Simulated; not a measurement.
# How many bands does the GW gap of CsPb2Cl5 (I4/mcm) need?

Wanted: a G0W0 gap for CsPb2Cl5 (I4/mcm) that is converged in bands and cutoff, or an estimate of the limit.

Main program and level: unnamed code; G0W0 on LDA, plane waves, PAW.

### 1. The structure

It takes space group I4/mcm (No. 140, tetragonal). Conventional cell: a = 8.107 Å, b = 8.107 Å, c = 14.698 Å, α = 90.00°, β = 90.00°, γ = 90.00°. Nearest to Cs lie 10 Cl at 3.57 to 3.67 Å. Nearest to Pb lie 8 Cl at 2.74 to 3.21 Å. Cl has 3 Pb at 2.74 to 3.21 Å and 2 Cs at 3.57 Å nearest. Nearest to Cl lie 4 Pb at 3.02 Å and 2 Cs at 3.67 Å. Farther neighbours and most contacts between anions are not listed.

The cell and positions come from the Crystallography Open Database and are kept as given unless a step says otherwise. Spin-orbit coupling is left out unless a step names it. The default PAW set here is soft_2. Its files were made with PBE.

### 2. 180 empty bands, screening to 30 eV

Now the one-shot GW correction: screening in the RPA, then the self-energy of the levels asked for.

The input, input.yaml:

```yaml
crystal:
  lattice:
    - [-4.0535, 4.0535, 7.349]
    - [4.0535, -4.0535, 7.349]
    - [4.0535, 4.0535, -7.349]
  atoms:
    - { symbol: Cs, position: [0.25, 0.25, 0.0] }
    - { symbol: Cs, position: [0.75, 0.75, 0.0] }
    - { symbol: Pb, position: [0.33162, 0.16838, 0.5] }
    - { symbol: Pb, position: [0.16838, 0.66838, 0.83676] }
    - { symbol: Pb, position: [0.66838, 0.83162, 0.5] }
    - { symbol: Pb, position: [0.83162, 0.33162, 0.16324] }
    - { symbol: Cl, position: [0.2805, 0.4707, 0.5] }
    - { symbol: Cl, position: [0.4707, 0.9707, 0.1902] }
    - { symbol: Cl, position: [0.9707, 0.7805, 0.5] }
    - { symbol: Cl, position: [0.7805, 0.2805, 0.8098] }
    - { symbol: Cl, position: [0.2195, 0.7195, 0.1902] }
    - { symbol: Cl, position: [0.0293, 0.2195, 0.5] }
    - { symbol: Cl, position: [0.5293, 0.0293, 0.8098] }
    - { symbol: Cl, position: [0.7195, 0.5293, 0.5] }
    - { symbol: Cl, position: [0.0, 0.0, 0.0] }
    - { symbol: Cl, position: [0.5, 0.5, 0.0] }
kpoints:
  mp_grid: { grid: [4, 4, 4] }
hamiltonian:
  xc: lda
scf:
  occupations: { method: fixed }
gw:
  n_empty_bands: 180
  ecut_chi: 30
  qp_bands: [v4, c4]
  qp_kpoints: band_edges
  screening: { model: contour_deformation }
```

The run is started by

```bash
$ dft run input.yaml --threads 3 --pin off --max-ram 92160MiB --backend cuda --events-out ev --progress --plain --runs-dir out --devices 1 --max-vram 13GiB  # rebuilt from the run's record
```

Numbers of over 12 decimals in the logs are rounded to 6 here.

What it wrote:

```text
GPUs: using 1 of 1 available (devices: 1).
Engine: dft, x86_64-unknown-linux-gnu
Pseudopotentials: kind: paw
Pseudopotential: Cs, paw, valence charge 9, recommended cutoff 420 eV (normal), Cs.paw
Pseudopotential: Pb, paw, valence charge 14, recommended cutoff 420 eV (normal), Pb.paw
Pseudopotential: Cl, paw, valence charge 7, recommended cutoff 420 eV (normal), Cl.paw
Functional definition: SPW92
  exchange = slater_x
  correlation = pw_c
device memory: the entry about to start is reckoned to put 5.6 GiB on a device that reports 38.4 GiB free (of which the cap on the GPU budget leaves the run 13.0 GiB)
GPU FFT provider: cuFFT
GPU libraries: cuBLAS 13.8.2, cuFFT 12.4.0, cuSOLVER 12.3.4
Crystal: 16 atoms, lattice volume = 483.002 Å³
Basis set: ecut = 420 eV, 9485 PW (Γ)
Bands: 88, of which v1, the nominal top of the filled ones, is band 72 counted from 1 (71 counted from 0)
Symmetry: 16 space group operations
Space group: I4/mcm (ITA 140), of the structure as read, at distance tolerance 7.8e-5 Å
k-points: 13 of 64
Non-local potential: Cs, projectors of the file, l = 0: 3, l = 1: 2, l = 2: 2, l = 3: 2
Non-local potential: Pb, projectors of the file, l = 0: 2, l = 1: 2, l = 2: 2, l = 3: 2
Non-local potential: Cl, projectors of the file, l = 0: 2, l = 1: 2, l = 2: 2
PAW form: soft (Blöchl's): semilocal exchange-correlation on the pseudo side does not see the compensation charge
PAW frozen core: Cs, regenerated for the run's functional, and the local potential with it (the file was generated under x = pbe(κ = 0.804, μ = 0.219515), c = pbe(β = 0.066725))
PAW frozen core: Pb, regenerated for the run's functional, and the local potential with it (the file was generated under x = pbe(κ = 0.804, μ = 0.219515), c = pbe(β = 0.066725))
PAW frozen core: Cl, regenerated for the run's functional, and the local potential with it (the file was generated under x = pbe(κ = 0.804, μ = 0.219515), c = pbe(β = 0.066725))
PAW one-centre angular grid: Cs, 194 points (default); XC on 64 Gauss nodes
PAW one-centre angular grid: Pb, 590 points (default); XC on 64 Gauss nodes
PAW one-centre angular grid: Cl, 110 points (default); XC on 64 Gauss nodes
Initial density: superposition of atomic densities (neutral atoms: chi_scale 0, normalization atom), corrected by the library's trained network
Initial wavefunctions: pseudopotential atomic-orbital guess
GPU buffer pool allocated for 262144 grid points (all kernels)
GPU transforms: local potential and band sums: pruned to the plane-wave sphere, on 64×64×64
Functional: x = slater, c = lda
SCF iter   1: F=—  HF=-67881.798885 eV  |F-HF|=—  |Δ(HF+E_count)|=         —  Δρ=6.27e-3  dr2=2.32e-1  ethr=1.77e-3  ⟨swp⟩=5.0  Hψ=4248  notcnv=0  defer=168
preconditioner: auto → Resta (q_TF=auto, 2.230 Å⁻¹)  ε∞=3.3  [insulator: Δε(μ)=3.475 eV  Ē_g=13.421 eV  n_scr=88 (ndim 8)  ℏωp=20.3 eV  f_vac=0.077  ε∞_Penn≈3.3]
SCF iter   2: F=—  HF=-67881.732850 eV  |F-HF|=—  |Δ(HF+E_count)|=   6.60e-2  Δρ=2.83e-3  dr2=3.08e-2  ethr=1.61e-4  ⟨swp⟩=2.2  Hψ=2287  notcnv=0  defer=182
SCF iter   3: F=—  HF=-67881.723960 eV  |F-HF|=—  |Δ(HF+E_count)|=   8.89e-3  Δρ=7.67e-4  dr2=2.66e-3  ethr=2.14e-5  ⟨swp⟩=2.0  Hψ=1476  notcnv=0  defer=182
SCF iter   4: F=—  HF=-67881.723494 eV  |F-HF|=—  |Δ(HF+E_count)|=   4.66e-4  Δρ=1.29e-4  dr2=1.03e-4  ethr=1.85e-6  ⟨swp⟩=2.6  Hψ=1752  notcnv=0  defer=178
SCF iter   5: F=—  HF=-67881.723517 eV  |F-HF|=—  |Δ(HF+E_count)|=   2.34e-5  Δρ=3.22e-5  dr2=7.22e-6  ethr=7.17e-8  ⟨swp⟩=2.2  Hψ=1993  notcnv=0  defer=123
SCF iter   6: F=—  HF=-67881.723519 eV  |F-HF|=—  |Δ(HF+E_count)|=   1.36e-6  Δρ=1.28e-5  dr2=1.28e-6  ethr=5.02e-9  ⟨swp⟩=2.0  Hψ=1714  notcnv=0  defer=121
SCF iter   7: F=-67881.723519 eV  HF=-67881.723519 eV  |F-HF|=1.06e-8  |Δ(HF+E_count)|=   2.92e-8  Δρ=2.45e-6  dr2=3.76e-8  ethr=6.94e-11  ⟨swp⟩=14.2  Hψ=6890  notcnv=0
SCF 1 converged in 7 iterations: F = -67881.723519 eV  dr2 = 3.76e-8
  greatest PAW one-centre occupation: 0.982 electrons in one spin orbital (limit 2), on the Pb atom at site 4 (counted from 0), in its partial waves of l = 2
device memory: the entry about to start is reckoned to put 6.4 GiB (of the 6.7 GiB reckoned in all, the device holds 0.2 GiB already) on a device that reports 37.8 GiB free (of which the cap on the GPU budget leaves the run 12.8 GiB)
NSCF: frozen V_eff on 13 k-points
the band table was solved once the SCF had ended and its energy, with any forces and stress, was formed, with the checks that follow a solve (4685 applications of the Hamiltonian). They found nothing against the state; the energy, forces and stress were not computed again (output.eigenvalues in the input reference)
device memory: the entry about to start is reckoned to put 5.4 GiB on a device that reports 41.8 GiB free (of which the cap on the GPU budget leaves the run 13.0 GiB)
NSCF: frozen V_eff on 13 k-points
G₀W₀ screening: q 1/13
[... further progress lines ...]
device memory: the entry about to start is reckoned to put 1.5 GiB on a device that reports 43.3 GiB free (of which the cap on the GPU budget leaves the run 13.0 GiB)
NSCF: frozen V_eff on 1 k-points
device memory: the entry about to start is reckoned to put 1.5 GiB on a device that reports 43.3 GiB free (of which the cap on the GPU budget leaves the run 13.0 GiB)
NSCF: frozen V_eff on 1 k-points
SCF converged after 7 iterations
Free energy (F): -67881.723519 eV
Harris-Foulkes:  -67881.723519 eV  (|F-HF|=1.06e-8)
Internal energy: -67881.723519 eV  (E = F + TS)
E sigma→0 (E₀):  -67881.723519 eV
Fermi energy:    3.198554 eV
--- Per-component energies (eV) ---
  E_band       = -689.117031
  E_kinetic    = 3037.582427
  E_local      = -9219.554216  (includes V_loc(G=0)·N_el)
  E_nonlocal   = 1784.102543
  E_hartree    = 3530.993402
  E_xc         = -2281.385442
  E_vxc        = -2001.102923  (∫ρ·V_xc dr)
  E_paw        = -56455.145777  (= ΣΔE_a)
  E_vpaw       = -1352.133223  (= ΣTr[D̂ρ^β])
  E_aug_tail   = 0.001173  (compensation charges beyond the density's cutoff)
  E_ewald      = -8280.452805
  E_core_change = 2.135175  (= ΣΔE_core)
  E_smearing   = -0.000000  (= −TS)
  E_closure    = 0.000000  (closes the sum)
  Σ components = -67881.723519   (vs F -67881.723519, Δ=0.00e0)
--- Band table (eV; the first three rows and the last of 13) ---
  k-point 0: bands = [... 68 lower, 2.6607, 2.6728, 2.9403, 2.9403, 6.8191, 7.1619, 7.2694, 7.4374, ... 12 higher]
  k-point 1: bands = [... 68 lower, 2.6440, 2.8262, 2.9254, 3.1012, 6.9307, 7.2850, 7.3761, 7.7002, ... 12 higher]
  k-point 2: bands = [... 68 lower, 2.9297, 2.9498, 2.9747, 3.0652, 6.8774, 6.8953, 7.4850, 7.5310, ... 12 higher]
  k-point 12: bands = [... 68 lower, 2.7629, 2.8870, 2.9604, 2.9604, 6.7854, 6.8629, 7.0178, 7.4014, ... 12 higher]
--- G₀W₀: contour deformation, 5 samples at zero and on the imaginary axis and 2 off it, 64 q-points, 180 empty bands' worth ---
  eigenvalues of the whole cell's RPA ε∞ on this k-mesh (on a slab, of 1 + 4πα/V) = 3.1764, 4.2606, 4.2606; static W/v taken at q = 0 is 0.256786
  gw.qp_kpoints: band_edges: 13 of 13 stored k-points solved, in 1 pass; an edge of the gap read off the rows below is read off those points alone
    ik  band        ε_KS         Σx   Σc(E_QP)       V_xc       Z   E_QP_lin       E_QP  E_QP is
     0    69      2.6607   -19.6531     2.8653   -16.5194  0.7703     2.3910     2.3922  root
     0    70      2.6728   -20.8204     3.6375   -16.6858  0.7600     2.1710     2.1756  root
     0    71      2.9403   -20.0517     2.8035   -17.0381  0.7763     2.7296     2.7303  root
     0    72      2.9403   -20.0517     2.8035   -17.0381  0.7763     2.7296     2.7303  root
     0    73      6.8191    -8.0599    -2.9135   -12.5573  0.8196     8.4351     8.4030  root
     0    74      7.1619    -9.7513    -2.8066   -14.1082  0.8125     8.7436     8.7122  root
     0    75      7.2694    -8.2024    -3.0072   -12.6478  0.8172     8.7358     8.7076  root
     0    76      7.4374    -9.4114    -2.8453   -13.7465  0.8142     8.9558     8.9270  root
     1    69      2.6440   -19.8269     2.9073   -16.6457  0.7704     2.3688     2.3700  root
     1    70      2.8262   -19.9384     2.8518   -16.8573  0.7737     2.5960     2.5968  root
     1    71      2.9254   -20.1067     2.8741   -16.9965  0.7743     2.6885     2.6894  root
     1    72      3.1012   -20.1259     2.7895   -17.1407  0.7766     2.9050     2.9055  root
     1    73      6.9307    -8.9067    -2.8456   -13.2898  0.8169     8.4979     8.4680  root
     1    74      7.2850    -8.7333    -2.8781   -13.1016  0.8170     8.8038     8.7752  root
     1    75      7.3761    -8.1457    -3.0017   -12.6036  0.8167     8.8612     8.8321  root
     1    76      7.7002    -9.5779    -2.9035   -14.0402  0.8108     9.2931     9.2590  root
     2    69      2.9297   -20.1719     2.9174   -17.0032  0.7731     2.6775     2.6785  root
     2    70      2.9498   -20.1100     2.8654   -17.0199  0.7736     2.7244     2.7251  root
     2    71      2.9747   -19.9726     2.6892   -17.1366  0.7785     2.8276     2.8279  root
     2    72      3.0652   -20.1461     2.6996   -17.3114  0.7784     2.9299     2.9301  root
     2    73      6.8774    -9.0123    -2.8458   -13.3643  0.8174     8.4117     8.3836  root
     2    74      6.8953    -9.0104    -2.8367   -13.3563  0.8171     8.4328     8.4045  root
     2    75      7.4850    -8.6630    -2.8923   -13.0323  0.8178     8.9905     8.9619  root
     2    76      7.5310    -8.1049    -2.9847   -12.5570  0.8164     9.0279     8.9983  root
[...]
12    69      2.7629   -21.0248     3.6391   -16.9021  0.7606     2.2750     2.2793  root
    12    70      2.8870   -20.2725     2.9145   -17.1100  0.7731     2.6380     2.6390  root
    12    71      2.9604   -20.0205     2.7947   -17.0278  0.7759     2.7618     2.7624  root
    12    72      2.9604   -20.0205     2.7947   -17.0278  0.7759     2.7618     2.7624  root
    12    73      6.7854    -7.9785    -2.9062   -12.4595  0.8204     8.3915     8.3600  root
    12    74      6.8629    -7.6008    -2.9708   -11.9068  0.8241     8.2199     8.1980  root
    12    75      7.0178    -9.1784    -2.8390   -13.5423  0.8159     8.5720     8.5426  root
    12    76      7.4014    -9.4347    -2.7922   -13.6924  0.8150     8.8941     8.8669  root
```

Run time: 44 s. Hardware: 1 × NVIDIA H100 80GB HBM3 (shared by 6 runs) with 3 threads of AMD EPYC 7R13 (Zen 3), shared host; peak memory 1.9 GiB.

This step gave:

```
bands summed                                 : 252
RPA ε∞ on this mesh (eigenvalues)            : 3.176, 4.261, 4.261
plane waves in the screening matrix          : 187
q-points in the mesh                         : 64
G0W0 gap on the mesh                         : 5.158 eV
k of the valence top                         : 0.25, -0.25, -0.5
k of the conduction bottom                   : -0.5, -0.5, -0.5
starting gap on the mesh                     : 3.587 eV
Z at the valence top                         : 0.7776
Z at the conduction bottom                   : 0.8241
least direct G0W0 gap on the computed points : 5.436 eV
```

The gap on the mesh goes from 3.59 eV to 5.16 eV, a correction of +1.57 eV, though a band edge has moved to another state.

### 3. 509 empty bands, screening to 60 eV

Another rung: the empty bands reach about as high as the screening cutoff, so the two stay in balance.

input.yaml: that of step 2 with these lines changed.

```diff
@@ -29,4 +29,4 @@
 gw:
-  n_empty_bands: 180
-  ecut_chi: 30
+  n_empty_bands: 509
+  ecut_chi: 60
   qp_bands: [v4, c4]
```

What it wrote:

```text
GPUs: using 1 of 1 available (devices: 1).
[...]
GPU FFT provider: cuFFT
GPU libraries: cuBLAS 13.8.2, cuFFT 12.4.0, cuSOLVER 12.3.4
Crystal: 16 atoms, lattice volume = 483.002 Å³
Basis set: ecut = 420 eV, 9485 PW (Γ)
Bands: 88, of which v1, the nominal top of the filled ones, is band 72 counted from 1 (71 counted from 0)
Symmetry: 16 space group operations
[...]
k-points: 13 of 64
[...]
GPU buffer pool allocated for 262144 grid points (all kernels)
[...]
SCF iter   1: F=—  HF=-67881.798885 eV  |F-HF|=—  |Δ(HF+E_count)|=         —  Δρ=6.27e-3  dr2=2.32e-1  ethr=1.77e-3  ⟨swp⟩=5.0  Hψ=4248  notcnv=0  defer=168
[...]
SCF iter   7: F=-67881.723519 eV  HF=-67881.723519 eV  |F-HF|=1.06e-8  |Δ(HF+E_count)|=   2.92e-8  Δρ=2.45e-6  dr2=3.76e-8  ethr=6.94e-11  ⟨swp⟩=14.2  Hψ=6890  notcnv=0
SCF 1 converged in 7 iterations: F = -67881.723519 eV  dr2 = 3.76e-8
[...]
NSCF: frozen V_eff on 13 k-points
[...]
G₀W₀ screening: q 1/13
[... further progress lines ...]
[...]
SCF converged after 7 iterations
Free energy (F): -67881.723519 eV
[...]
Internal energy: -67881.723519 eV  (E = F + TS)
E sigma→0 (E₀):  -67881.723519 eV
Fermi energy:    3.198554 eV
[...]
--- Band table (eV; the first three rows and the last of 13) ---
  k-point 0: bands = [... 68 lower, 2.6607, 2.6728, 2.9403, 2.9403, 6.8191, 7.1619, 7.2694, 7.4374, ... 12 higher]
  k-point 1: bands = [... 68 lower, 2.6440, 2.8262, 2.9254, 3.1012, 6.9307, 7.2850, 7.3761, 7.7002, ... 12 higher]
  k-point 2: bands = [... 68 lower, 2.9297, 2.9498, 2.9747, 3.0652, 6.8774, 6.8953, 7.4850, 7.5310, ... 12 higher]
  k-point 12: bands = [... 68 lower, 2.7629, 2.8870, 2.9604, 2.9604, 6.7854, 6.8629, 7.0178, 7.4014, ... 12 higher]
[...]
bands read: the sum over 581 bands ends inside a degenerate multiplet in 3 slots, whose members it reads at an even weight; the widest, k=0: bands 581 to 582 (counted from 1) at 1/2 each
[...]
0    69      2.6607   -19.6531     2.5756   -16.5194  0.7626     2.0971     2.1025  root
     0    70      2.6728   -20.8204     3.4063   -16.6858  0.7530     1.9345     1.9445  root
     0    71      2.9403   -20.0517     2.4868   -17.0381  0.7684     2.4093     2.4136  root
     0    72      2.9403   -20.0517     2.4868   -17.0381  0.7684     2.4093     2.4136  root
     0    73      6.8191    -8.0599    -3.3032   -12.5573  0.8140     8.0306     8.0133  root
     0    74      7.1619    -9.7513    -3.1735   -14.1082  0.8051     8.3625     8.3453  root
     0    75      7.2694    -8.2024    -3.3282   -12.6478  0.8108     8.4027     8.3866  root
     0    76      7.4374    -9.4114    -3.1867   -13.7465  0.8068     8.6017     8.5857  root
[...]
12    73      6.7854    -7.9785    -3.2931   -12.4595  0.8148     7.9902     7.9732  root
    12    74      6.8629    -7.6008    -3.2614   -11.9068  0.8184     7.9202     7.9074  root
    12    75      7.0178    -9.1784    -3.1956   -13.5423  0.8091     8.2023     8.1861  root
    12    76      7.4014    -9.4347    -3.1290   -13.6924  0.8075     8.5453     8.5301  root
```

Wall time 2 min (1 × NVIDIA H100 80GB HBM3 (shared by 6 runs) with 3 threads); peak memory 3.2 GiB; 3 min of CPU time.

Numbers from this step:

| Quantity | Value |
| --- | --- |
| bands summed | 581 |
| RPA ε∞ on this mesh (eigenvalues) | 3.182, 4.235, 4.235 |
| plane waves in the screening matrix | 509 |
| q-points in the mesh | 64 |
| G0W0 gap on the mesh | 5.191 eV |
| k of the valence top | 0.25, -0.25, -0.5 |
| k of the conduction bottom | -0.5, -0.5, -0.5 |
| starting gap on the mesh | 3.587 eV |
| Z at the valence top | 0.7689 |
| Z at the conduction bottom | 0.8184 |
| least direct G0W0 gap on the computed points | 5.414 eV |

Against the run with 4×4×4 mesh, 180 empty bands, screening to 30 eV, the gap moves by +0.03 eV.

(Part 1 of 2 ends here.)

[Paths, hosts, dates, memory and timing lines, banners, echoed tables and standing remarks are left out of the program output.]

[Logs are printed without paths, hosts, clocks, repeated set-up lines and the standing remarks that a program may print on its own settings, such as how far it seeks lower states.]

[Runs of the session that timed out or met a known fault of the program may be left out.]

[Cells called generated may have been cut or substituted from an entry of the Crystallography Open Database or the Materials Project.]

[Hosts, paths, dates, database ids (printed as entryN), source tags and the programs' standing remarks are cut or masked in the printed files.]
